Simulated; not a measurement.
# V_C-Se_C (+1) in a 54-atom cell of CaC2 (C2/m), part 2 of 3

One charge state (+1) of a complex in CaC2 (C2/m), run in a cell of 54 host atoms with 1 site emptied and Se put on another atom's site.

Plane-wave PAW DFT, LDA; relaxation and single points of a defect supercell at fixed charge in a uniform background.

So far: Starting point; Geometry, LDA.

## (3) Levels and charges at this geometry

Level of this step: plane-wave PAW DFT, LDA; single point of a charged defect supercell on the structure relaxed with LDA.

The relaxed structure is kept and the sampling changed to a 2×2×2 shifted mesh. This run also reports how far each state near the gap is spread, and the spin density at the nuclei.

The sampling is now a 2×2×2 shifted mesh.

The input, qp1_M1.point/input.yaml:

```yaml
crystal:
  checkpoint: "../qp1_M1.relax.run"
  host: checkpoint
total_charge: 1
basis:
  ecutwfc: 420
  xc_grid: 2
hamiltonian:
  xc: lda
kpoints:
  mp_grid: { grid: [2, 2, 2], shift: [0.5, 0.5, 0.5] }
magnetization:
  spin_polarized: true
  initial_magnetization: 1
  spin_locking: { lock_magnetization: hard }
scf:
  occupations: { method: fermi_dirac, width: 0.01 }
  max_iter: 100
output:
  forces: true
  eigenvalues: true
  charged_corrections:
    epsilon: [[4.48, 0.0, -0.06], [0.0, 3.83, 0.0], [-0.06, 0.0, 4.37]]
    static_epsilon: [[8.66, 0.0, 0.68], [0.0, 8.77, 0.0], [0.68, 0.0, 9.36]]
    defect_position: [0.333333, 0.666667, 0.5]
  eigenstates: { localisation: true }
  populations: true
  efg: {}
  band_densities: [{ bands: [v1, v1] }, { bands: [c1, c1] }]
  write_density: true
  write_potential: true
  volumetric_format: npy
checkpoint:
  write: "../qp1_M1.point.run"
  compress: false
  write_wavefunctions: false
  write_every: 100000
```

On the command line:

```console
> dft run input.yaml --threads 4 --pin off --max-ram 6594MiB --backend cpu --events-out ev --progress --plain --runs-dir out
```

Numbers of over 12 decimals in the logs are rounded to 6 here.

Log:

```text
[...]
crystal.checkpoint: the structure is that of <dir>, a `relax` run, at its step 6: its result, under lda at a charge of 1 e; 53 atoms read, 1 with a starting moment; this run starts in the magnetic order that was found there; [...]
[...]
Crystal: 53 atoms, lattice volume = 810.333 Å³
Basis set: ecut = 420 eV, 15815 PW (Γ), exchange–correlation on 160×160×100 points (8 copies of the dense FFT grid, shifted against one another)
Bands: 219, of which v1, the nominal top of the filled ones, is band 166 counted from 1 (165 counted from 0)
Symmetry: 1 space group operations
[...]
k-points: 4 of 8 (time reversal used)
[...]
Starting moments: Σ|m| = 1 μB on 1 of 53 sites
[...]
SCF iter   1: F=—  HF=-45582.414954 eV  |F-HF|=—  |Δ(HF+E_count)|=         —  Δρ=4.93e-2 (↑4.93e-2 ↓4.68e-2)  dr2=9.15e1  dr2_m=1.39e0  M=1.000 μB ∫|m|=1.024 μB  β_m=0.30  ethr=3.10e-3  ⟨swp⟩=5.5  Hψ=6719  notcnv=0  defer=266
[...]
SCF iter  14: F=-45556.755368 eV  HF=-45556.755368 eV  |F-HF|=2.10e-9  |Δ(HF+E_count)|=   2.36e-9  Δρ=3.33e-7 (↑2.45e-7 ↓3.33e-7)  dr2=3.82e-9  dr2_m=1.11e-10  M=1.000 μB ∫|m|=1.054 μB  ethr=1.27e-11  ⟨swp⟩=7.0  Hψ=8171  notcnv=0
SCF 1 converged in 14 iterations: F = -45556.755368 eV  dr2 = 3.82e-9
[...]
SCF converged after 14 iterations
Stability checked in part: among states of this total moment the steps that led to this state did not find it unstable. No probe was made; neither looks for a lower state of another moment (fixed_total_moment; see scf.lower_state_search)
Magnetization: 1.0000 μB (166.0000 up, 165.0000 down)
Absolute magnetization: 1.0392 μB (∫|ρ↑−ρ↓|, with the PAW one-centre terms)
[...]
Per-site moments (μB) at R_I (Å): [(0.000302503, 1.036449), (0.000875816, 1.036704), (0.00687153, 0.516185), [... 50 left out ...]
Free energy (F): -45556.755368 eV
[...]
Internal energy: -45556.753841 eV  (E = F + TS)
E sigma→0 (E₀):  -45556.754604 eV
Entropy (-TS):   -0.001527 eV (-0.029 meV/atom)
Fermi energy:    4.883644 (↑ 6.014626, ↓ 4.883594) eV
[...]
--- Forces (eV/Å), atoms counted from 1 ---
  atom   1  Ca    -0.00758745     0.01250369     0.00958740
  atom   2  Ca     0.01097034    -0.00591717     0.00401901
  [... 4 atoms left out ...]
  atom   7  Ca    -0.03810790     0.00266817    -0.00609959
  [... 4 atoms left out ...]
  atom  12  Ca    -0.03961434    -0.02343150    -0.01413478
  atom  13  Ca     0.03978596    -0.02482387     0.01195583
  atom  14  C     -0.08160149    -0.00392881     0.00006653
  [... 9 atoms left out ...]
  atom  24  Ca    -0.04090596     0.02411406    -0.00947350
  atom  25  Ca     0.04169878     0.02550335     0.01433588
  atom  26  C     -0.07858232    -0.00238233    -0.00507399
  atom  27  C      0.07881567     0.00012692     0.00440070
  [... 3 atoms left out ...]
  atom  31  Ca     0.03840784     0.00036735     0.00430218
  atom  32  Se    -0.00189939     0.00015287    -0.00248011
  [... 21 atoms left out ...]
  max |Σ_I F_I| component: 1.65e-6 eV/Å
--- PAW observables at the nuclei: V_zz in 10²¹ V/m², potentials from the cell's mean, atoms counted from 1 ---
  [... 12 lines on atoms farther from the defect left out ...]
  atom   7  Ca V_zz =    -1.871076   η = 0.7713   by run symmetry: allowed
            electrostatic potential = -2213.954227 V   contact ρ = 40968.385126 e/Å³   contact ρ_s (e/Å³): all electrons -0.032896, valence -0.032184
  [... 8 lines on atoms farther from the defect left out ...]
  atom  12  Ca V_zz =    +2.686467   η = 0.6325   by run symmetry: allowed
[...]
atom  13  Ca V_zz =    +2.679826   η = 0.6625   by run symmetry: allowed
[...]
atom  14  C  V_zz =    -6.333388   η = 0.0097   by run symmetry: allowed
[...]
atom  24  Ca V_zz =    +2.656666   η = 0.6693   by run symmetry: allowed
[...]
atom  25  Ca V_zz =    +2.690704   η = 0.6280   by run symmetry: allowed
[...]
atom  26  C  V_zz =    -6.322129   η = 0.0088   by run symmetry: allowed
[...]
atom  27  C  V_zz =    -6.334644   η = 0.0094   by run symmetry: allowed
[...]
atom  31  Ca V_zz =    -1.878212   η = 0.7703   by run symmetry: allowed
[...]
atom  32  Se V_zz =   +36.150124   η = 0.4050   by run symmetry: allowed
[...]
F Makov-Payne    = n/a  (the rows are of the electrons' constant alone; dft place-levels tells what screens the charge)
[...]
--- Band table (eV; the first three rows and the last of 8) ---
[...]
[... further k-points left out ...]
--- Löwdin populations: 53 sites ---
  site symbol       q [e]    m [muB]
     0     Ca      8.3791     0.0002
     1     Ca      8.3784     0.0008
  [... 4 atoms left out ...]
     6     Ca      8.3902    -0.0011
  [... 4 atoms left out ...]
    11     Ca      8.3792    -0.0005
    12     Ca      8.3792    -0.0005
    13      C      4.6754     0.0196
  [... 9 atoms left out ...]
    23     Ca      8.3792    -0.0005
    24     Ca      8.3792    -0.0005
    25      C      4.6745     0.0211
    26      C      4.6755     0.0195
  [... 3 atoms left out ...]
    30     Ca      8.3902    -0.0011
    31     Se     16.8669     0.5114
  [... 21 atoms left out ...]
  spilling = 0.013251 (of n_electrons = 331.000000)
--- Band densities, each state counted as filled ---
  window                                       electrons  max residual (eV)  cut levels
  bands: [v1, v1]                    1.000000 + 1.000000             3.2e-5           0
  bands: [c1, c1]                    1.000000 + 1.000000             1.2e-4           0
```

Run time: 72 s. Hardware: 4 threads of Intel Xeon 6975P-C (Granite Rapids), shared host; peak memory 3.7 GiB.

The column dr2 measures how far the density is from self-consistency, as an energy; F and HF (Harris–Foulkes) agree once it is small.

Under LDA at a 2×2×2 shifted mesh the largest force component on this structure is 0.11 eV/Å, so it isn't at rest in these settings.

From eigenstates.tsv, first k-point; energies on the run's zero. The participation number counts the atoms that a state is spread over, of 53; bands count from 0.

```
spin  band  energy (eV)  occupation  participation  largest share on  share
down   159        4.569        1.00           22.1               C40   0.08
down   160        4.664        1.00           25.3               C47   0.07
down   161        4.675        1.00           23.9               C22   0.07
down   162        4.714        1.00           23.4               C40   0.10
down   163        4.816        1.00           16.6              Se32   0.19
down   164        4.843        0.98           11.5              Se32   0.25
down   165        4.960        0.00            4.4              Se32   0.47
down   166        7.233        0.00           49.0               C34   0.03
down   167        7.333        0.00           46.9                C5   0.03
down   168        7.822        0.00           48.9               C34   0.03
down   169        7.880        0.00           45.6                C9   0.04
  up   160        4.554        1.00           15.2              Se32   0.22
  up   161        4.640        1.00           27.4               C47   0.06
  up   162        4.669        1.00           19.2              Se32   0.13
  up   163        4.732        1.00           22.6              Se32   0.13
  up   164        4.748        1.00           14.3              Se32   0.22
  up   165        4.788        1.00           33.9              Se32   0.06
  up   166        7.220        0.00           48.9               C34   0.03
  up   167        7.324        0.00           46.9                C5   0.03
  up   168        7.803        0.00           48.9               C34   0.03
  up   169        7.869        0.00           45.5                C9   0.04
  up   170        8.077        0.00           49.7              Ca49   0.03
```

Under LDA at the first k-point of a 2×2×2 shifted mesh, the highest filled state is spin down, spread over 12 of 53 atoms, and the lowest empty one, 0.12 eV above it, is spin down, spread over 4 of 53 atoms.

Löwdin populations of the atoms near the centre, and their excess over far atoms of the same element, which can also hold differences between inequivalent host sites (the log counts sites from 0):

```
atom  distance from the centre (Å)  electrons  excess
Se32                          0.03     16.867       -
Ca31                          2.79      8.390   0.012
 Ca7                          2.79      8.390   0.012
Ca25                          3.04      8.379   0.001
Ca13                          3.06      8.379   0.001
Ca24                          3.07      8.379   0.001
Ca12                          3.09      8.379   0.001
 C26                          3.57      4.674   0.000
```

The largest moments in the atoms' spheres: Se32 0.32, C29 0.01, C16 0.01, C28 0.01, C17 0.01, C26 0.01 μB.

Isotropic hyperfine couplings from the contact spin densities (Fermi contact term with core polarisation, no dipolar part), the largest:

```
atom  isotope  distance from the centre (Å)  contact spin density (e/Å³)  A (MHz)
Se32     77Se                          0.03                      -0.0780     -9.9
 C26      13C                          3.57                       0.0492      8.2
 C15      13C                          3.60                       0.0488      8.1
 C14      13C                          3.59                       0.0449      7.5
 C27      13C                          3.59                       0.0446      7.4
 C29      13C                          3.64                       0.0429      7.1
 C16      13C                          3.63                       0.0425      7.1
 C28      13C                          3.61                       0.0402      6.7
 C17      13C                          3.65                       0.0402      6.7
 C23      13C                          5.69                       0.0243      4.0
```

Spin density in the ab plane at fractional z = 0.500, through the centre, with atoms of C and Se within 0.45 Å of it.

Ten even steps from '0' (-0.06 e/Å³) to '9' (0.15 e/Å³), each cell a mean:
```
333322222223222222222222222222222
333222222222222222222222222222222
222222222222222222222222222222222
222223333322222222222222222222222
222223344432222222222222222222222
222223468753222222222222222222222
222223358964222222222222222222233
322222335510333222222333222222233
322222222332675332222233322222223
222222222235897532222222222222222
222222222223466433222222222222222
222222222222333333222222222222222
222222222222223322222222222222222
222222222222222222223322222222222
222222222222222222233332222222222
222222222233222222233322222222222
222222222233322222222233332222222
222222222222222222222233332222222
222222222222222222222222222222222
222222222222222222222222222222222
222222222222222222222222222222222
222222222222222222222222222222333
222222222333222222222222222222333
232222222233322222222222222222332
```
Columns run along a (11.8 Å), rows up along b (11.8 Å). Atoms in or near the plane, at fractional coordinates: C at (0.31, 0.31), C at (0.31, 0.97), C at (0.64, 0.31), Se at (0.33, 0.67), C at (0.69, 0.03), C at (0.97, 0.31), C at (0.97, 0.64), C at (0.97, 0.97).

Electrostatic potential energy in the ab plane at fractional z = 0.500, through the centre, with atoms of C and Se within 0.45 Å of it. With pseudopotentials it is smooth inside the atoms' cores, unlike the true potential.

Ten even steps from '0' (-28 eV) to '9' (11 eV), each cell a mean:
```
046899998400468999984014689999840
478999999864789999998657899999986
999999999999999999999999999999999
999999999999999999999999999999999
999999999999999999999999999999999
899999986568999999998889999999998
258999974344589999987425899999874
005899985467458999962100589999621
046899998546536999984014689999830
478999999864336899998657899999986
999999999998878999999999999999999
999999999999999999999999999999999
999999999999999999999999999999999
899999999888999999998889999999988
258999998742589999986425899999874
015899996210158999962100589999621
046899998400468999984014689999830
478999999864689999998657899999986
999999999999999999999999999999999
999999999999999999999999999999999
999999999999999999999999999999999
899999999888999999998889999999988
258999998742589999987414899999874
005899997310058999973100589999721
```
Columns run along a (11.8 Å; values clipped at the 3rd and 97th percentile), rows up along b (11.8 Å). Atoms in or near the plane, at fractional coordinates: C at (0.31, 0.31), C at (0.31, 0.97), C at (0.64, 0.31), Se at (0.33, 0.67), C at (0.69, 0.03), C at (0.97, 0.31), C at (0.97, 0.64), C at (0.97, 0.97).

Valence density in the ab plane at fractional z = 0.500, through the centre, with atoms of C and Se within 0.45 Å of it. It is the smooth field of the valence electrons, not physical close to the nuclei.

Ten steps, logarithmic in the rise over the least value, from '0' (0 e/Å³) to '9' (26 e/Å³), each cell a mean:
```
443100001344431000013444310000134
332100000123321000001232210000012
111000000001110000000011100000000
000000000000000000000000000000000
000000001100000000000000000000000
110000012221100000011211000000112
321000013575310000123332100001233
442100012699731000123444210001234
443100001369742100013444310000134
332100000124432100001232210000012
111000000001111000000011100000000
000000000000000000000000000000000
000000000000000000000000000000000
110000001121100000011211000000112
321000012333210000123332100001233
442100012344421000123444210001234
443100001344431000013444310000134
332100000123221000001232210000012
111000000001110000000011100000000
000000000000000000000000000000000
000000000000000000000000000000000
110000001121100000011211000000112
321000012333210000123333100001233
442100012344421000123454310001234
```
Columns run along a (11.8 Å), rows up along b (11.8 Å). Atoms in or near the plane, at fractional coordinates: C at (0.31, 0.31), C at (0.31, 0.97), C at (0.64, 0.31), Se at (0.33, 0.67), C at (0.69, 0.03), C at (0.97, 0.31), C at (0.97, 0.64), C at (0.97, 0.97).

## (4) A variation

A result that moves with a numerical setting isn't converged in it, so settings are changed against the first run's last step.

The input, qp1_M1.try0/input.yaml:

```yaml
crystal:
  lattice:
    - [10.43868121, -5.57767521, -0.00361514]
    - [10.43868121, 5.57767521, -0.00361514]
    - [-2.10656509, 0.0, 6.95953574]
  atoms:
    - { symbol: Ca, position: [0.26681425, 0.2686293, 0.75541119] }
    - { symbol: Ca, position: [0.06538806, 0.0677928, 0.24919408] }
[... 4 atom lines left out ...]
    - { symbol: Ca, position: [0.26207883, 0.59823115, 0.77468402] }
[... 4 atom lines left out ...]
    - { symbol: Ca, position: [0.26388381, 0.94294603, 0.75829065] }
    - { symbol: Ca, position: [0.05862779, 0.73777198, 0.24712632] }
    - { symbol: C, position: [0.02837548, 0.69485097, 0.56924383] }
    - { symbol: C, position: [0.30713876, 0.97277441, 0.43560171] }
[... 8 atom lines left out ...]
    - { symbol: Ca, position: [0.60712474, 0.59974011, 0.75751485] }
    - { symbol: Ca, position: [0.40181384, 0.39454988, 0.24645752] }
    - { symbol: C, position: [0.35843499, 0.36487611, 0.56899514] }
    - { symbol: C, position: [0.63727504, 0.64286438, 0.43519939] }
    - { symbol: C, position: [0.48106018, 0.48654561, 0.06025341] }
[... 2 atom lines left out ...]
    - { symbol: Ca, position: [0.4035713, 0.73925587, 0.23008962] }
    - { symbol: Se, position: [0.33292092, 0.66878215, 0.5025648] }
[... 20 atom lines left out ...]
    - { symbol: C, position: [0.84990072, 0.85290855, 0.94409216] }
  host:
    repeats: [3, 3, 1]
    atoms:
      - { symbol: Ca, position: [0.80157573, 0.80157573, 0.75337493] }
      - { symbol: Ca, position: [0.19842427, 0.19842427, 0.24662507] }
      - { symbol: C, position: [0.08082135, 0.08082135, 0.56588881] }
      - { symbol: C, position: [0.91917865, 0.91917865, 0.43411119] }
      - { symbol: C, position: [0.45065361, 0.45065361, 0.05942569] }
      - { symbol: C, position: [0.54934639, 0.54934639, 0.94057431] }
total_charge: 1
basis:
  ecutwfc: 420
  xc_grid: 1
hamiltonian:
  xc: lda
kpoints:
  mp_grid: { grid: [1, 1, 1] }
magnetization:
  spin_polarized: true
  initial_magnetization: 1
  spin_locking: { lock_magnetization: hard }
scf:
  occupations: { method: fermi_dirac, width: 0.15 }
  max_iter: 100
output:
  forces: true
  eigenvalues: true
  charged_corrections:
    epsilon: [[4.48, 0.0, -0.06], [0.0, 3.83, 0.0], [-0.06, 0.0, 4.37]]
    static_epsilon: [[8.66, 0.0, 0.68], [0.0, 8.77, 0.0], [0.68, 0.0, 9.36]]
    defect_position: [0.333333, 0.666667, 0.5]
```

Log:

```text
[...]
band count auto-derived: 224 (N_el = 331.0; filled up to band 166; 219 by the electrons, moments and atoms)
[...]
Crystal: 53 atoms, lattice volume = 810.333 Å³
Basis set: ecut = 420 eV, 15815 PW (Γ)
Bands: 224, of which v1, the nominal top of the filled ones, is band 166 counted from 1 (165 counted from 0)
Symmetry: 1 space group operations
[...]
k-points: 1
[...]
Starting moments: Σ|m| = 1 μB on 53 of 53 sites
[...]
SCF iter   1: F=—  HF=-45582.638741 eV  |F-HF|=—  |Δ(HF+E_count)|=         —  Δρ=4.66e-2 (↑4.51e-2 ↓4.66e-2)  dr2=8.75e1  dr2_m=1.98e-2  M=1.000 μB ∫|m|=1.009 μB  β_m=0.30  ethr=3.10e-3  ⟨swp⟩=14.0  Hψ=2586  notcnv=0
[...]
spin=Collinear: Kerker preconditioning applied to the charge; magnetization (m = ρ↑ − ρ↓) channel mixes plain (no charge-response kernel on spin).
SCF iter   2: F=—  HF=-45569.971958 eV  |F-HF|=—  |Δ(HF+E_count)|=    1.27e1  Δρ=3.26e-2 (↑3.11e-2 ↓3.26e-2)  dr2=3.75e1  dr2_m=5.18e-2  M=1.000 μB ∫|m|=1.028 μB  β_m=0.60  ethr=3.10e-3  ⟨swp⟩=3.0  Hψ=896  notcnv=0
[...]
SCF iter  15: F=-45557.032207 eV  HF=-45557.032207 eV  |F-HF|=4.72e-8  |Δ(HF+E_count)|=   1.22e-7  Δρ=6.63e-7 (↑6.50e-7 ↓6.63e-7)  dr2=5.85e-8  dr2_m=1.98e-10  M=1.000 μB ∫|m|=1.025 μB  ethr=3.02e-11  ⟨swp⟩=15.5  Hψ=2245  notcnv=0
SCF 1 converged in 15 iterations: F = -45557.032207 eV  dr2 = 5.85e-8
[...]
SCF converged after 15 iterations
[...]
Magnetization: 1.0000 μB (166.0000 up, 165.0000 down)
Absolute magnetization: 1.0137 μB (∫|ρ↑−ρ↓|, with the PAW one-centre terms)
[...]
Per-site moments (μB) at R_I (Å): [(0.000748802, 1.036449), (0.000773337, 1.036704), (0.00770431, 0.516185), [... 50 left out ...]
Free energy (F): -45557.032207 eV
[...]
Internal energy: -45556.653767 eV  (E = F + TS)
E sigma→0 (E₀):  -45556.842987 eV
Entropy (-TS):   -0.378440 eV (-7.140 meV/atom)
Fermi energy:    5.158147 (↑ 6.308705, ↓ 5.126350) eV
[...]
--- Forces (eV/Å), atoms counted from 1 ---
  atom   1  Ca     0.01499548    -0.00081034     0.00652962
  atom   2  Ca    -0.03421327    -0.04131320     0.00082533
  [... 4 atoms left out ...]
  atom   7  Ca     0.10909417    -0.00064428    -0.01915159
  [... 4 atoms left out ...]
  atom  12  Ca    -0.12022278    -0.06683997    -0.07953991
  atom  13  Ca     0.12464441    -0.06861411     0.07487554
  atom  14  C     -0.04358695     0.01766587     0.01800534
  [... 9 atoms left out ...]
  atom  24  Ca    -0.12624551     0.06794192    -0.07268665
  atom  25  Ca     0.12286601     0.06877451     0.07923587
  atom  26  C     -0.04367986    -0.02489255     0.01604156
  atom  27  C      0.04117294    -0.02152212    -0.01319098
  [... 3 atoms left out ...]
  atom  31  Ca    -0.10905523     0.00303712     0.01795898
  atom  32  Se    -0.00130992     0.00042903    -0.00242781
  [... 21 atoms left out ...]
  max |Σ_I F_I| component: 3.09e-5 eV/Å
[...]
--- Band table (eV) ---
[...]
```

Run time: 8.3 s. Hardware: 4 threads; peak memory 1.3 GiB; 30 s of CPU time.

The change under test: basis.xc_grid = 1 (was 2), scf.occupations.method = "fermi_dirac" (was "fixed") and scf.occupations.width = 0.15. Keys that steer the run, such as step limits, occupations and the start, can differ too, as the input shows.

The energy moves by -0.184 eV against the sound run on this structure.

[end of part 2 of 3]

[Logs are printed without paths, hosts, clocks, repeated set-up lines and the standing remarks that a program may print on its own settings, such as how far it seeks lower states.]

[Hosts, paths, dates, database ids (printed as entryN), source tags and the programs' standing remarks are cut or masked in the printed files.]

[A defect's name tells the site on which it was built; relaxed atoms can leave that site.]

[For some hosts the program warned that the k-mesh of the response run may be too coarse for force constants and the static dielectric constant; such warnings are not shown here.]
